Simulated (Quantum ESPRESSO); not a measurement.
# How uniaxial strain moves the moments of SrMn2P2

How does uniaxial strain change the magnetic state of SrMn2P2?

Method: LDA; plane waves with GBRV 1.5 LDA potentials, no spin-orbit coupling, in Quantum ESPRESSO 7.5.

**1. Set-up**

It takes space group P-3m1 (No. 164, trigonal). The conventional cell has a = 3.852 Å, b = 3.852 Å, c = 7.126 Å, α = 90.00°, β = 90.00°, γ = 120.00°. Nearest to Sr lie 6 P at 3.06 Å. Mn has 4 P at 2.27 to 2.32 Å nearest. Nearest to P lie 4 Mn at 2.27 to 2.32 Å and 3 Sr at 3.06 Å. Farther neighbours are not listed.

The cell comes from Materials Project 2023-11-01, a database of computed structures, and need not be the stable phase.

**2. Factor along z 0.94, ferro ++**

Lengths along Cartesian z scale by the factor. Atoms keep their fractional places. Seeded atoms are those given a starting moment.

Input file pw.in:

```
&CONTROL
  calculation = 'scf'
  prefix = 'pwscf'
  outdir = './tmp'
  pseudo_dir = './pseudo'
  disk_io = 'nowf'
  tprnfor = .true.
  tstress = .true.
/
&SYSTEM
  ibrav = 0
  nat = 5
  ntyp = 3
  ecutwfc = 40
  ecutrho = 280
  nbnd = 38
  occupations = 'smearing'
  smearing = 'fd'
  degauss = 0.00999582
  nspin = 2
  starting_magnetization(1) = 0
  starting_magnetization(2) = 0.2333
  starting_magnetization(3) = 0
/
&ELECTRONS
  conv_thr = 1d-08
  electron_maxstep = 150
  mixing_beta = 0.3
/
ATOMIC_SPECIES
Sr     87.6200 sr_lda_v1.uspp.F.UPF
Mn     54.9380 mn_lda_v1.5.uspp.F.UPF
P      30.9738 p_lda_v1.5.uspp.F.UPF
CELL_PARAMETERS angstrom
   3.8517263772    0.0000000000    0.0000000000
  -1.9258631886    3.3356928911    0.0000000000
   0.0000000000    0.0000000000    6.6982021800
ATOMIC_POSITIONS crystal
Sr      0.0000000000    0.0000000000    0.0000000000
Mn      0.6666666700    0.3333333300    0.3877740000
Mn      0.3333333300    0.6666666700    0.6122260000
P       0.6666666700    0.3333333300    0.7059410000
P       0.3333333300    0.6666666700    0.2940590000
K_POINTS automatic
8 8 4 0 0 0
```

On the command line:

```
> OMP_NUM_THREADS=1 mpirun -n 2 pw.x -nk 2 -in pw.in > pw.out
```

The program printed:

```text
Program PWSCF v.7.5 starts

     Message from routine setup:
     using ibrav=0 with symmetry is DISCOURAGED, use correct ibrav instead

     K-points division:     npool     =       2
     Subspace diagonalization in iterative solution of the eigenvalue problem:

     bravais-lattice index     =            0
     lattice parameter (alat)  =       7.2787  a.u.
     unit-cell volume          =     580.7595 (a.u.)^3
     number of atoms/cell      =            5
     number of atomic types    =            3
     number of electrons       =        50.00
     number of Kohn-Sham states=           38
     kinetic-energy cutoff     =      40.0000  Ry
     charge density cutoff     =     280.0000  Ry
     scf convergence threshold =      1.0E-08
     mixing beta               =       0.3000
     number of iterations used =            8  plain     mixing
     Exchange-correlation=  SLA  PZ   NOGX NOGC
                           (   1   1   0   0   0   0   0)

     celldm(1)=   7.278708  celldm(2)=   0.000000  celldm(3)=   0.000000
     celldm(4)=   0.000000  celldm(5)=   0.000000  celldm(6)=   0.000000

     crystal axes: (cart. coord. in units of alat)
               a(1) = (   1.000000   0.000000   0.000000 )
               a(2) = (  -0.500000   0.866025   0.000000 )
               a(3) = (   0.000000   0.000000   1.739013 )

     reciprocal axes: (cart. coord. in units 2 pi/alat)
               b(1) = (  1.000000  0.577350 -0.000000 )
               b(2) = (  0.000000  1.154701  0.000000 )
               b(3) = (  0.000000 -0.000000  0.575039 )

     PseudoPot. # 1 for Sr read from file:
     sr_lda_v1.uspp.F.UPF
     Pseudo is Ultrasoft + core correction, Zval = 10.0

     PseudoPot. # 2 for Mn read from file:
     mn_lda_v1.5.uspp.F.UPF
     Pseudo is Ultrasoft + core correction, Zval = 15.0

     PseudoPot. # 3 for P  read from file:
     p_lda_v1.5.uspp.F.UPF
     Pseudo is Ultrasoft + core correction, Zval =  5.0

     atomic species   valence    mass     pseudopotential
     Sr               10.00    87.62000     Sr( 1.00)
     Mn               15.00    54.93800     Mn( 1.00)
     P                 5.00    30.97380     P ( 1.00)

     Starting magnetic structure
     atomic species   magnetization
     Sr              0.000
     Mn              0.233
     P               0.000

     12 Sym. Ops., with inversion, found

   Cartesian axes

     site n.     atom                  positions (alat units)
         1        Sr     tau(   1) = (   0.0000000   0.0000000   0.0000000  )
         2        Mn     tau(   2) = (   0.5000000   0.2886751   0.6743440  )
         3        Mn     tau(   3) = (  -0.0000000   0.5773503   1.0646690  )
         4        P      tau(   4) = (   0.5000000   0.2886751   1.2276406  )
         5        P      tau(   5) = (  -0.0000000   0.5773503   0.5113724  )

     number of k points=    35  Fermi-Dirac smearing, width (Ry)=  0.0100
                       cart. coord. in units 2pi/alat
        k(    1) = (   0.0000000   0.0000000   0.0000000), wk =   0.0039062
        k(    2) = (   0.0000000   0.0000000   0.1437597), wk =   0.0078125
        k(    3) = (   0.0000000   0.0000000  -0.2875194), wk =   0.0039062
        k(    4) = (   0.0000000   0.1443376   0.0000000), wk =   0.0234375
        k(    5) = (   0.0000000   0.1443376   0.1437597), wk =   0.0234375
        [... 30 further k-points ...]

     Dense  grid:    45937 G-vectors     FFT dimensions: (  40,  40,  72)

     Smooth grid:    19893 G-vectors     FFT dimensions: (  30,  30,  54)

     Check: negative core charge=   -0.000029
     Generating pointlists ...
     new r_m :   0.3181 (alat units)  2.3157 (a.u.) for type    1
     new r_m :   0.2282 (alat units)  1.6613 (a.u.) for type    2
     new r_m :   0.2282 (alat units)  1.6613 (a.u.) for type    3

     Initial potential from superposition of free atoms

     starting charge      48.9725, renormalised to      50.0000

     negative rho (up, down):  3.269E-02 3.271E-02
     Starting wfcs are   47 randomized atomic wfcs

     Self-consistent Calculation

     iteration #  1     ecut=    40.00 Ry     beta= 0.30
     Davidson diagonalization with overlap
     ethr =  1.00E-02,  avg # of iterations =  3.9

     negative rho (up, down):  3.245E-02 3.247E-02

     total energy              =    -523.49662534 Ry
     estimated scf accuracy    <       1.92482948 Ry

     total magnetization       =     4.16 Bohr mag/cell
     absolute magnetization    =     4.55 Bohr mag/cell

     iteration #  2     ecut=    40.00 Ry     beta= 0.30
     Davidson diagonalization with overlap
     ethr =  3.85E-03,  avg # of iterations =  2.4

     negative rho (up, down):  3.241E-02 3.243E-02

     total energy              =    -523.64476201 Ry
     estimated scf accuracy    <       1.98104889 Ry

     total magnetization       =     4.00 Bohr mag/cell
     absolute magnetization    =     4.55 Bohr mag/cell

     [... further iterations left out ...]

     iteration # 15     ecut=    40.00 Ry     beta= 0.30
     Davidson diagonalization with overlap
     ethr =  7.01E-11,  avg # of iterations =  5.7

     negative rho (up, down):  3.301E-02 3.303E-02

     total energy              =    -523.96263817 Ry
     estimated scf accuracy    <       0.00000002 Ry

     total magnetization       =     2.73 Bohr mag/cell
     absolute magnetization    =     3.10 Bohr mag/cell

     iteration # 16     ecut=    40.00 Ry     beta= 0.30
     Davidson diagonalization with overlap
     ethr =  3.14E-11,  avg # of iterations =  2.4

     negative rho (up, down):  3.301E-02 3.303E-02

     Magnetic moment per site  (integrated on atomic sphere of radius R)
     atom   1 (R=0.318)  charge=  8.0260  magn= -0.0087
     atom   2 (R=0.228)  charge= 12.5527  magn=  1.2816
     atom   3 (R=0.228)  charge= 12.5527  magn=  1.2816
     atom   4 (R=0.228)  charge=  2.3328  magn= -0.0472
     atom   5 (R=0.228)  charge=  2.3328  magn= -0.0472

     End of self-consistent calculation

     [... lines left out ...]
     the Fermi energy is    11.3461 ev

!    total energy              =    -523.96263817 Ry
     estimated scf accuracy    <          9.8E-09 Ry
     smearing contrib. (-TS)   =      -0.01939397 Ry
     internal energy E=F+TS    =    -523.94324419 Ry

     The total energy is F=E-TS. E is the sum of the following terms:
     one-electron contribution =    -335.53766064 Ry
     hartree contribution      =     188.13070310 Ry
     xc contribution           =     -82.87092499 Ry
     ewald contribution        =    -293.66536166 Ry

     total magnetization       =     2.73 Bohr mag/cell
     absolute magnetization    =     3.10 Bohr mag/cell

     convergence has been achieved in  16 iterations

     negative rho (up, down):  3.301E-02 3.303E-02

     Forces acting on atoms (cartesian axes, Ry/au):

     atom    1 type  1   force =     0.00000000    0.00000000    0.00000000
     atom    2 type  2   force =     0.00000000   -0.00000000   -0.02785859
     atom    3 type  2   force =    -0.00000000   -0.00000000    0.02785859
     atom    4 type  3   force =    -0.00000000   -0.00000000    0.00264984
     atom    5 type  3   force =     0.00000000    0.00000000   -0.00264984

     Total force =     0.039576     Total SCF correction =     0.000395

     Computing stress (Cartesian axis) and pressure

     negative rho (up, down):  3.301E-02 3.303E-02
          total   stress  (Ry/bohr**3)                   (kbar)     P=      -24.50
  -0.00044859  -0.00000000   0.00000000          -65.99       -0.00        0.00
   0.00000000  -0.00044859   0.00000000            0.00      -65.99        0.00
   0.00000000   0.00000000   0.00039747            0.00        0.00       58.47

=------------------------------------------------------------------------------=
   JOB DONE.
=------------------------------------------------------------------------------=
```

Elapsed: 1.9 min, on 2 MPI ranks of Arm Neoverse V1, shared host; peak memory 0.4 GiB; 3.8 min of CPU time.

Spin moment in the atom's sphere by atom:

```tsv
atom	spin moment in the atom's sphere (μB)
Sr1	-0.01
Mn2	1.28
Mn3	1.28
P4	-0.05
P5	-0.05
```

This step gave:

```
smearing term TS       : 0.2639 eV
pressure               : -2.450 GPa
magnetization          : 2.731 μB
absolute magnetization : 3.105 μB
final state            : ferromagnetic
```

**3. Factor along z 0.94, antiferro +-**

pw.in: that of step 2 with these lines changed.

```diff
@@ -12,6 +12,6 @@
   nat = 5
-  ntyp = 3
+  ntyp = 4
   ecutwfc = 40
   ecutrho = 280
-  nbnd = 38
+  nbnd = 34
   occupations = 'smearing'
@@ -22,3 +22,4 @@
   starting_magnetization(2) = 0.2333
-  starting_magnetization(3) = 0
+  starting_magnetization(3) = -0.2333
+  starting_magnetization(4) = 0
 /
@@ -31,3 +32,4 @@
 Sr     87.6200 sr_lda_v1.uspp.F.UPF
-Mn     54.9380 mn_lda_v1.5.uspp.F.UPF
+Mn1    54.9380 mn_lda_v1.5.uspp.F.UPF
+Mn2    54.9380 mn_lda_v1.5.uspp.F.UPF
 P      30.9738 p_lda_v1.5.uspp.F.UPF
@@ -39,4 +41,4 @@
 Sr      0.0000000000    0.0000000000    0.0000000000
-Mn      0.6666666700    0.3333333300    0.3877740000
-Mn      0.3333333300    0.6666666700    0.6122260000
+Mn1     0.6666666700    0.3333333300    0.3877740000
+Mn2     0.3333333300    0.6666666700    0.6122260000
 P       0.6666666700    0.3333333300    0.7059410000
```

The program printed:

```text
     [... lines left out ...]
Program PWSCF v.7.5 starts
     [... lines left out ...]
     number of atoms/cell      =            5
     [... lines left out ...]
     number of electrons       =        50.00
     number of Kohn-Sham states=           34
     kinetic-energy cutoff     =      40.0000  Ry
     charge density cutoff     =     280.0000  Ry
     scf convergence threshold =      1.0E-08
     [... lines left out ...]
      6 Sym. Ops. (no inversion) found
     [... lines left out ...]
     number of k points=    35  Fermi-Dirac smearing, width (Ry)=  0.0100
     [... lines left out ...]
     iteration # 18     ecut=    40.00 Ry     beta= 0.30
     [... lines left out ...]
     Magnetic moment per site  (integrated on atomic sphere of radius R)
     atom   1 (R=0.318)  charge=  8.0240  magn=  0.0000
     atom   2 (R=0.228)  charge= 12.5509  magn=  1.6245
     atom   3 (R=0.228)  charge= 12.5509  magn= -1.6251
     atom   4 (R=0.228)  charge=  2.3411  magn=  0.0179
     atom   5 (R=0.228)  charge=  2.3411  magn= -0.0178
     [... lines left out ...]
     the Fermi energy is    11.3267 ev
!    total energy              =    -523.96503510 Ry
     estimated scf accuracy    <          5.0E-09 Ry
     smearing contrib. (-TS)   =      -0.01813450 Ry
     [... lines left out ...]
     total magnetization       =    -0.00 Bohr mag/cell
     absolute magnetization    =     3.92 Bohr mag/cell
     convergence has been achieved in  18 iterations
     [... lines left out ...]
     Total force =     0.029010     Total SCF correction =     0.000088
     [... lines left out ...]
          total   stress  (Ry/bohr**3)                   (kbar)     P=       -5.04
     [... lines left out ...]
```

Wall time 1.9 min (2 MPI ranks); peak memory 0.39 GiB; 3.8 min of CPU time.

Spin moment in the atom's sphere by atom:

```tsv
atom	spin moment in the atom's sphere (μB)
Sr1	0.00
Mn2	1.62
Mn3	-1.63
P4	0.02
P5	-0.02
```

Numbers from this step:

| Property | Result |
| --- | --- |
| smearing term TS | 0.2467 eV |
| pressure | -0.5043 GPa |
| magnetization | 0 μB |
| absolute magnetization | 3.921 μB |
| final state | antiferromagnetic |

**4. Factor along z 0.94, no spin polarisation**

Input file pw.in:

```
&CONTROL
  calculation = 'scf'
  prefix = 'pwscf'
  outdir = './tmp'
  pseudo_dir = './pseudo'
  disk_io = 'nowf'
  tprnfor = .true.
  tstress = .true.
/
&SYSTEM
  ibrav = 0
  nat = 5
  ntyp = 3
  ecutwfc = 40
  ecutrho = 280
  nbnd = 34
  occupations = 'smearing'
  smearing = 'fd'
  degauss = 0.00999582
/
&ELECTRONS
  conv_thr = 1d-08
  electron_maxstep = 150
  mixing_beta = 0.3
/
ATOMIC_SPECIES
Sr     87.6200 sr_lda_v1.uspp.F.UPF
Mn     54.9380 mn_lda_v1.5.uspp.F.UPF
P      30.9738 p_lda_v1.5.uspp.F.UPF
CELL_PARAMETERS angstrom
   3.8517263772    0.0000000000    0.0000000000
  -1.9258631886    3.3356928911    0.0000000000
   0.0000000000    0.0000000000    6.6982021800
ATOMIC_POSITIONS crystal
Sr      0.0000000000    0.0000000000    0.0000000000
Mn      0.6666666700    0.3333333300    0.3877740000
Mn      0.3333333300    0.6666666700    0.6122260000
P       0.6666666700    0.3333333300    0.7059410000
P       0.3333333300    0.6666666700    0.2940590000
K_POINTS automatic
8 8 4 0 0 0
```

The program printed:

```text
     [... lines left out ...]
Program PWSCF v.7.5 starts
     [... lines left out ...]
     number of atoms/cell      =            5
     [... lines left out ...]
     number of electrons       =        50.00
     number of Kohn-Sham states=           34
     kinetic-energy cutoff     =      40.0000  Ry
     charge density cutoff     =     280.0000  Ry
     scf convergence threshold =      1.0E-08
     [... lines left out ...]
     12 Sym. Ops., with inversion, found
     [... lines left out ...]
     number of k points=    35  Fermi-Dirac smearing, width (Ry)=  0.0100
     [... lines left out ...]
     iteration # 12     ecut=    40.00 Ry     beta= 0.30
     [... lines left out ...]
     the Fermi energy is    11.2642 ev
!    total energy              =    -523.95696057 Ry
     estimated scf accuracy    <          4.4E-09 Ry
     smearing contrib. (-TS)   =      -0.02620876 Ry
     [... lines left out ...]
     convergence has been achieved in  12 iterations
     [... lines left out ...]
     Total force =     0.026158     Total SCF correction =     0.000506
     [... lines left out ...]
          total   stress  (Ry/bohr**3)                   (kbar)     P=      -47.59
     [... lines left out ...]
```

The job ended after 44 s (2 MPI ranks; peak memory 0.32 GiB; 89 s of CPU time).

Read from the output:

| Quantity | Value |
| --- | --- |
| smearing term TS | 0.3566 eV |
| pressure | -4.759 GPa |
| final state | non-magnetic (no spin polarisation) |

**5. Factor along z 1.06, ferro ++**

pw.in: that of step 4 with these lines changed.

```diff
@@ -15,3 +15,3 @@
   ecutrho = 280
-  nbnd = 34
+  nbnd = 38
   occupations = 'smearing'
@@ -19,2 +19,6 @@
   degauss = 0.00999582
+  nspin = 2
+  starting_magnetization(1) = 0
+  starting_magnetization(2) = 0.2333
+  starting_magnetization(3) = 0
 /
@@ -32,3 +36,3 @@
   -1.9258631886    3.3356928911    0.0000000000
-   0.0000000000    0.0000000000    6.6982021800
+   0.0000000000    0.0000000000    7.5532918200
 ATOMIC_POSITIONS crystal
```

The program printed:

```text
     [... lines left out ...]
Program PWSCF v.7.5 starts
     [... lines left out ...]
     number of atoms/cell      =            5
     [... lines left out ...]
     number of electrons       =        50.00
     number of Kohn-Sham states=           38
     kinetic-energy cutoff     =      40.0000  Ry
     charge density cutoff     =     280.0000  Ry
     scf convergence threshold =      1.0E-08
     [... lines left out ...]
     12 Sym. Ops., with inversion, found
     [... lines left out ...]
     number of k points=    35  Fermi-Dirac smearing, width (Ry)=  0.0100
     [... lines left out ...]
     iteration # 15     ecut=    40.00 Ry     beta= 0.30
     [... lines left out ...]
     Magnetic moment per site  (integrated on atomic sphere of radius R)
     atom   1 (R=0.337)  charge=  8.1509  magn=  0.0070
     atom   2 (R=0.250)  charge= 12.9536  magn=  1.9711
     atom   3 (R=0.250)  charge= 12.9536  magn=  1.9711
     atom   4 (R=0.250)  charge=  2.8008  magn= -0.0729
     atom   5 (R=0.250)  charge=  2.8008  magn= -0.0729
     [... lines left out ...]
     the Fermi energy is     9.9155 ev
!    total energy              =    -523.92273603 Ry
     estimated scf accuracy    <          1.7E-09 Ry
     smearing contrib. (-TS)   =      -0.01908817 Ry
     [... lines left out ...]
     total magnetization       =     4.13 Bohr mag/cell
     absolute magnetization    =     4.58 Bohr mag/cell
     convergence has been achieved in  15 iterations
     [... lines left out ...]
     Total force =     0.064568     Total SCF correction =     0.000040
     [... lines left out ...]
          total   stress  (Ry/bohr**3)                   (kbar)     P=     -123.04
     [... lines left out ...]
```

Elapsed: 1.8 min, on 2 MPI ranks; peak memory 0.44 GiB; 3.6 min of CPU time.

Read from the output:

```yaml
smearing_term_ts: 0.2597 eV
pressure: -12.30 GPa
magnetization: 4.134 μB
absolute_magnetization: 4.58 μB
final_state: ferromagnetic
largest_moment: 1.971 μB
```

**6. All points**

The runs not shown differ from these in the moved quantity alone.

States, by row:

```tsv
c axis	ferro ++	antiferro +-	no spin polarisation
0.94	ferromagnetic	antiferromagnetic	non-magnetic
0.97	ferromagnetic	antiferromagnetic	non-magnetic
1	ferromagnetic	antiferromagnetic	non-magnetic
1.03	ferromagnetic	antiferromagnetic	non-magnetic
1.06	ferromagnetic	antiferromagnetic	non-magnetic
```

Largest site moment against c axis:

```tsv
c axis (factor)	ferro ++ (μB)	antiferro +- (μB)
0.9400	1.28	1.63
0.9700	1.51	1.89
1.0000	1.69	2.12
1.0300	1.85	2.33
1.0600	1.97	2.50
```

Table of energy less that of the parallel start by c axis; values in meV a seeded atom:

```tsv
c axis (factor)	antiferro +-	no spin polarisation
0.9400	-16.3	38.6
0.9700	-14.4	68.9
1.0000	-14.9	101
1.0300	-20.1	134
1.0600	-29.6	165
```

Energy over the lowest against c axis; values in meV an atom:

```tsv
c axis (factor)	ferro ++	antiferro +-	no spin polarisation
0.9400	11.3	4.79	26.8
0.9700	5.74	0	33.3
1.0000	25.4	19.4	66.0
1.0300	65.1	57.0	119
1.0600	120	108	186
```

**7. Outcome**

```
moment, parallel start       : 1.28 to 1.97 μB
states met from these starts : antiferromagnetic and ferromagnetic
```

What this shows: The moment of the parallel start goes from 1.28 μB at 0.94 to 1.97 μB at 1.06. The net moment of the cell goes from 2.73 to 4.13 μB. The radius of the spheres follows the nearest distance, so part of the change of the site moments is the spheres'. The largest moment of the start antiferro +- lies between 1.63 and 2.50 μB. The start antiferro +- lies under the parallel one at every finished point, by 14.4 to 29.6 meV a seeded atom. Energies are free energies at an electronic temperature of 1580 K, which lowers moments and differences where the moments are itinerant.

[Logs and program files are shortened in this print: banners, set-up blocks, solver, clock and traceback lines can be left out without a mark of their own.]

[Logs are printed without paths, hosts, clocks, repeated set-up lines and the standing remarks that a program may print on its own settings, such as how far it seeks lower states.]

[Hosts, paths, dates, database ids (printed as entryN), source tags and the programs' standing remarks are cut or masked in the printed files.]

[Where a cell is said to come from a database of computed structures, the database is the Materials Project.]
